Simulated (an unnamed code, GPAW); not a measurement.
## ZnBr2 (model structure): second-harmonic generation and kin

Aim: the second-order susceptibility of ZnBr2 (model structure), which has no centre of inversion. The cell was made here by substitution or stacking, whether or not such a phase is known. The cell is first relaxed with the unnamed code.

Calculated with GPAW 26.7.0; DFT, PBE, plane-wave PAW (GPAW data sets), scalar-relativistic, independent-particle second-harmonic generation.

**1. The starting structure**

The cell holds 3 atoms: 2 Br and 1 Zn. Its edges and angles: a = 4.068 Å, b = 4.068 Å, c = 29.665 Å, α = 90.0°, β = 90.0°, γ = 90.0°. All Cl replaced by Br in a single layer of ZnCl2. Vacuum lies along c. The height across the vacuum is the one that the program set for its solve, not the one typed.

**2. Relaxation**

Spectra hang on bond lengths, so the cell is first brought to its minimum.

This step: DFT, PBE, plane-wave PAW, default files, scalar-relativistic, relaxation (unnamed code).

input.yaml reads:

```yaml
crystal:
  lattice:
    - [4.06773006, 0.0, 0.0]
    - [0.0, 4.06773006, 0.0]
    - [0.0, 0.0, 18.6675]
  atoms:
    - { symbol: Br, position: [0.5, 0.0, 0.57854864] }
    - { symbol: Br, position: [0.0, 0.5, 0.42145136] }
    - { symbol: Zn, position: [0.0, 0.0, 0.5] }
  periodic: [true, true, false]
kpoints:
  mp_grid: { grid: [6, 6, 1] }
scf:
  occupations: { method: fermi_dirac, width: 0.05 }
hamiltonian:
  xc: pbe
output:
  forces: true
  stress: true
relax:
  f_tol: 0.02
  max_steps: 50
  cell: {}
```

On the command line:

```bash
> dft run input.yaml --threads 1 --pin off --max-ram 4096MiB --backend cpu --events-out ev --progress --plain --runs-dir out
```

Numbers of over 12 decimals in the logs are rounded to 6 here.

The program printed:

```text
[...]
--- Relaxed structure (5 steps of the walk, 5 accepted, 1 SCFs on fresh bases) ---
  F+E_penalty+E_count = -8888.09422023 eV   max|allowed force component| = 2.937e-4 eV/Å   (the final SCF, on the basis selected at the relaxed cell)
  cell:  # Å, volume = 454.0044 Å³
    - [3.912066, 0, 0]
    - [0, 3.912066, 0.0]
    - [0, 0.0, 29.665227]
  atoms:
    - { symbol: Br, position: [0.5, 0, 0.364574] }
    - { symbol: Br, position: [0, 0.5, 0.264698] }
    - { symbol: Zn, position: [0, 0, 0.314636] }
[key lines of the parts left out:]
SCF converged after 7 iterations
Free energy (F): -8888.094220 eV
Fermi energy:    -5.236292 eV
P = ½ c Tr σ = -0.0005 N/m
```

The job ended after 42 s (1 thread of Arm Neoverse V1, shared host; peak memory 0.5 GiB).

With the open boundary the program solves in a cell lengthened to 29.7 Å along the normal; volumes below are of that cell.

Step by step:

| step | energy less that of the first step (eV) | largest force component (eV/Å) | volume (Å³) |
| --- | --- | --- | --- |
| 1 | 0.0000 | 0.2797 | 490.85 |
| 2 | -0.0312 | 0.0126 | 480.83 |
| 3 | -0.0440 | 0.0810 | 468.06 |
| 4 | -0.0509 | 0.0274 | 453.66 |
| 5 | -0.0511 | 0.0003 | 454.00 |
| 6* | -0.0495 | 0.0003 | 454.00 |

Relaxation steps marked * repeat the geometry before them on a plane-wave basis chosen anew for their cell, so energy and pressure can jump there.

Forces are held to the 8 operations that the run works with; a distortion that breaks them can't arise in this run.

```csv
cell as run,before,after,change
a (Å),4.068,3.912,-3.8 %
b (Å),4.068,3.912,-3.8 %
```

The atoms that moved most (Å, along periodic axes as changes of fractional coordinates times the final cell, across vacuum about the mean position):

```
atom     dx     dy      dz  length
 Br1  0.000  0.000   0.015   0.015
 Br2  0.000  0.000  -0.015   0.015
```

Final coordinates:

```xyz
3
Lattice="3.9121 0.0000 0.0000 0.0000 3.9121 0.0000 0.0000 0.0000 29.6652" Properties=species:S:1:pos:R:3
Br    1.9560    0.0000   10.8152
Br    0.0000    1.9560    7.8523
Zn    0.0000    0.0000    9.3338
```

The relaxation ends with a largest force component of 2.9e-4 eV/Å.

**3. Ground state**

First the ground state: is it a metal or has it a gap?

This step: DFT, PBE, plane-wave PAW (GPAW data sets), scalar-relativistic, ground state (GPAW 26.7.0).

The cell differs from the one that the last finished run ended in (c 29.665 → 18.668 Å).

gs.py reads:

```python
from ase import Atoms
from ase.dft.bandgap import bandgap
from gpaw import GPAW, PW, FermiDirac

atoms = Atoms(['Br', 'Br', 'Zn'],
              cell=[[3.912066330800, 0.000000000000, 0.000000000000],
                    [0.000000000000, 3.912066330800, 0.000000000000],
                    [0.000000000000, 0.000000000000, 18.667500000000]],
              scaled_positions=[[0.500000000000, 0.000000000000, 0.579358906300],
                                [1.000000000000, 0.500000000000, 0.420641093700],
                                [0.000000000000, 1.000000000000, 0.500000000000]],
              pbc=[True, True, False])
atoms.calc = GPAW(mode=PW(500), xc='PBE', kpts={'size': (6, 6, 1), 'gamma': True},
                  occupations=FermiDirac(0.05), maxiter=150, txt='gs.txt')
print('energy (eV)', atoms.get_potential_energy())
print('Fermi level (eV)', atoms.calc.get_fermi_level())
print('valence electrons', atoms.calc.get_number_of_electrons())
print('gap (eV)', bandgap(atoms.calc, output=None)[0])
print('direct gap (eV)', bandgap(atoms.calc, direct=True, output=None)[0])
atoms.calc.write('gs.gpw')
```

On the command line:

```bash
> OMP_NUM_THREADS=1 python gs.py
```

The program printed:

```text
__  _  _
 | _ |_)|_||  |
 |__||  | ||/\| - 26.7.0

Versions:
  Python: 3.12.14
  ASE:    3.29.0
  Numpy:  2.5.5
  Scipy:  1.18.1
  Libxc:  7.0.0

Input parameters:
  mode=PW(ecut=500.0),
  kpts=MonkhorstPack(size=(6, 6, 1), gamma=True),
  maxiter=150,
  occupations=Occupations(name='fermi-dirac', width=0.05, fixmagmom=False),
  xc=XC(name='PBE')

Diagonalizing LCAO Hamiltonian
Converting LCAO to pw mode
   .---------.
[...]
|         15 |         1.936 |     0.000 |
|         16 |         2.013 |     0.000 |

Gap: 3.382 eV
Transition (v -> c):
  (s=0, k=6, n=12, [0.50, 0.00, 0.00]) -> (s=0, k=0, n=13, [0.00, 0.00, 0.00])
Direct/indirect transitions are different
Direct gap: 3.434 eV
Transition at: (s=0, k=0, n=12, [0.00, 0.00, 0.00])
vacuum-level: 2.307  # V

--- standard output ---
energy (eV) -7.122380
Fermi level (eV) -2.763434
valence electrons 26.0
gap (eV) 3.381758
direct gap (eV) 3.434230
[key lines of the parts left out:]
Converged in 10 steps
Free energy:      -7.122380
dipole moment: (-22.884205, -22.884205, -0.000029)  # |e|*Ang
```

Numbers from this step:

- energy: -7.122 eV
- Fermi energy: -2.763 eV
- gap on the k-mesh: 3.382 eV
- direct gap on the mesh: 3.434 eV
- electrons: 26

There is a gap, 3.38 eV on this mesh (points off the mesh can give less).

**4. Momentum matrix elements**

Second-order sums need momentum matrix elements between all pairs of bands on a mesh that isn't folded by the point group.

This step: DFT, PBE, plane-wave PAW (GPAW data sets), scalar-relativistic, bands at fixed density, momentum matrix elements (GPAW 26.7.0).

nlo.py reads:

```python
from ase.dft.bandgap import bandgap
from gpaw import GPAW, FermiDirac
from gpaw.nlopt.matrixel import make_nlodata

calc = GPAW('gs.gpw').fixed_density(kpts={'size': (13, 13, 1), 'gamma': True}, nbands=35, convergence={'bands': 29},
                                    occupations=FermiDirac(0.001), symmetry={'point_group': False, 'time_reversal': True}, txt='nlo.txt')
print('gap (eV)', bandgap(calc, output=None)[0])
print('direct gap (eV)', bandgap(calc, direct=True, output=None)[0])
print('top band over the Fermi level (eV)', min(calc.get_eigenvalues(kpt=k)[28] for k in range(len(calc.get_ibz_k_points()))) - calc.get_fermi_level())
calc.write('nlo.gpw', mode='all')
make_nlodata('nlo.gpw', ni=1, nf=29).write('mml.npz')
```

On the command line:

```bash
> OMP_NUM_THREADS=1 python nlo.py
```

The program printed:

```text
Diagonalizing LCAO Hamiltonian
Converting LCAO to pw mode
convergence criteria:
- Maximum integral of absolute [eigenst]ate change: 4e-08 eV^2 / valence electron
maximum number of iterations: 150

SCF iterations
|iter     |      energy | eigst |  dens |
|iter:   1||             | +2.79 |       |
|iter:   2||             | +2.02 |       |
|iter:   3||             | +1.24 |       |
[...]
|iter:  16||             | -6.95 |       |
|iter:  17||             | -7.25 |       |
|iter:  18||             | -7.68c|       |
SCF steps: 18
  __  _  _
 | _ |_)|_||  |
[...]
Versions:
  Python: 3.12.14
  ASE:    3.29.0
  Numpy:  2.5.5
  Scipy:  1.18.1
  Libxc:  7.0.0

Input parameters:
  mode=PW(ecut=500.0),
  convergence={'bands': 29},
  gpts=array([21, 21, 98]),
  kpts=MonkhorstPack(size=(13, 13, 1), gamma=True),
  maxiter=150,
  nbands=35,
  occupations=Occupations(name='fermi-dirac', width=0.001, fixmagmom=False),
  parallel={},
  symmetry=Symmetry(point_group=False),
  xc=XC(name='PBE')

--- standard output ---
gap (eV) 3.382153
direct gap (eV) 3.434230
top band over the Fermi level (eV) 9.996509
Calculating momentum matrix elements for spin channel 0.
```

**5. Second-harmonic generation**

χ(2) couples two photons to one and vanishes in a crystal with a centre of inversion.

This step: DFT, PBE, plane-wave PAW (GPAW data sets), scalar-relativistic, independent-particle second-harmonic generation (GPAW 26.7.0).

shg.py reads:

```python
import numpy as np
from gpaw.mpi import world
from gpaw.nlopt.basic import NLOData
from gpaw.nlopt.shg import get_shg

nlodata = NLOData.load('mml.npz', comm=world)
w = np.linspace(0.05, 6, 121)
for pol in ['xxz', 'zxx']:
    x = get_shg(nlodata, freqs=w, eta=0.05, pol=pol, eshift=0, gauge='lg', out_name=f'shg_{pol}.npy')
    np.savetxt(f'shg_{pol}.txt', np.c_[w, x[1].real * 1e12, x[1].imag * 1e12], fmt='%.5g', header='eV, Re and Im chi(2) in pm/V')
```

On the command line:

```bash
> OMP_NUM_THREADS=1 python shg.py
```

The program printed:

```text

--- standard output ---
Calculating SHG spectrum (in 1 cores).
Calculation in the lg gauge for element xxz.

Calculating SHG spectrum (in 1 cores).
Calculation in the lg gauge for element zxx.
```

Numbers from this step:

| Item | Value |
| --- | --- |
| largest chi(2) component at low energy | 11.78 nm pm/V |
| largest chi(2) at a resonance | 186.2 nm pm/V |

|χ(2)(−2ω;ω,ω)| against pump photon energy; values in nm pm/V:

| pump photon energy (eV) | xxz | zxx |
| --- | --- | --- |
| 0.25 | 8.47 | 11.9 |
| 0.50 | 8.88 | 12.3 |
| 0.75 | 9.64 | 13.1 |
| 1.00 | 10.9 | 14.3 |
| 1.25 | 12.9 | 16.2 |
| 1.50 | 16.5 | 19.0 |
| 1.75 | 24.3 | 22.0 |
| 2.00 | 31.9 | 50.2 |
| 2.25 | 51.1 | 77.6 |
| 2.50 | 104 | 87.9 |
| 2.75 | 78.6 | 124 |
| 3.00 | 43.6 | 52.0 |
| 3.25 | 61.8 | 72.8 |
| 3.50 | 86.3 | 78.2 |
| 3.75 | 92.9 | 32.6 |
| 4.00 | 69.1 | 87.3 |
| 4.25 | 87.5 | 104 |
| 4.50 | 72.4 | 43.8 |
| 4.75 | 34.4 | 56.5 |
| 5.00 | 63.7 | 122 |
| 5.25 | 41.3 | 37.3 |
| 5.50 | 37.6 | 5.25 |
| 5.75 | 41.9 | 34.7 |
| 6.00 | 41.0 | 17.9 |

**6. Summary of results**

```yaml
largest_chi_2_component_at_low_energy_second_harmonic_generation_zxx: 11.8 nm pm/V
```

In words: The largest component at low energy is 11.8 nm pm/V; the highest resonance of the components run reaches 186 nm pm/V on the program's fine grid, a height that hangs on mesh and broadening. Heights and fine structure depend on the k-mesh and the broadening typed. These are independent-particle sums without local fields or excitons, and a gap that is too small makes χ(2) too large. The scripts print values over the cell's volume; the tables give them times the cell height, 1.87 nm. Far below the gap xxz and zxx should agree (Kleinman symmetry); they don't here, so these values are doubtful. Besides steps told in other documents, this task had 1 run with a known fault of program or setting; those not told in a step above aren't shown.

[Machine, clock and banner lines and Python warnings are left out of the logs.]

[Logs are printed without paths, hosts, clocks, repeated set-up lines and the standing remarks that a program may print on its own settings, such as how far it seeks lower states.]

[Hosts, paths, dates, database ids (printed as entryN), source tags and the programs' standing remarks are cut or masked in the printed files.]
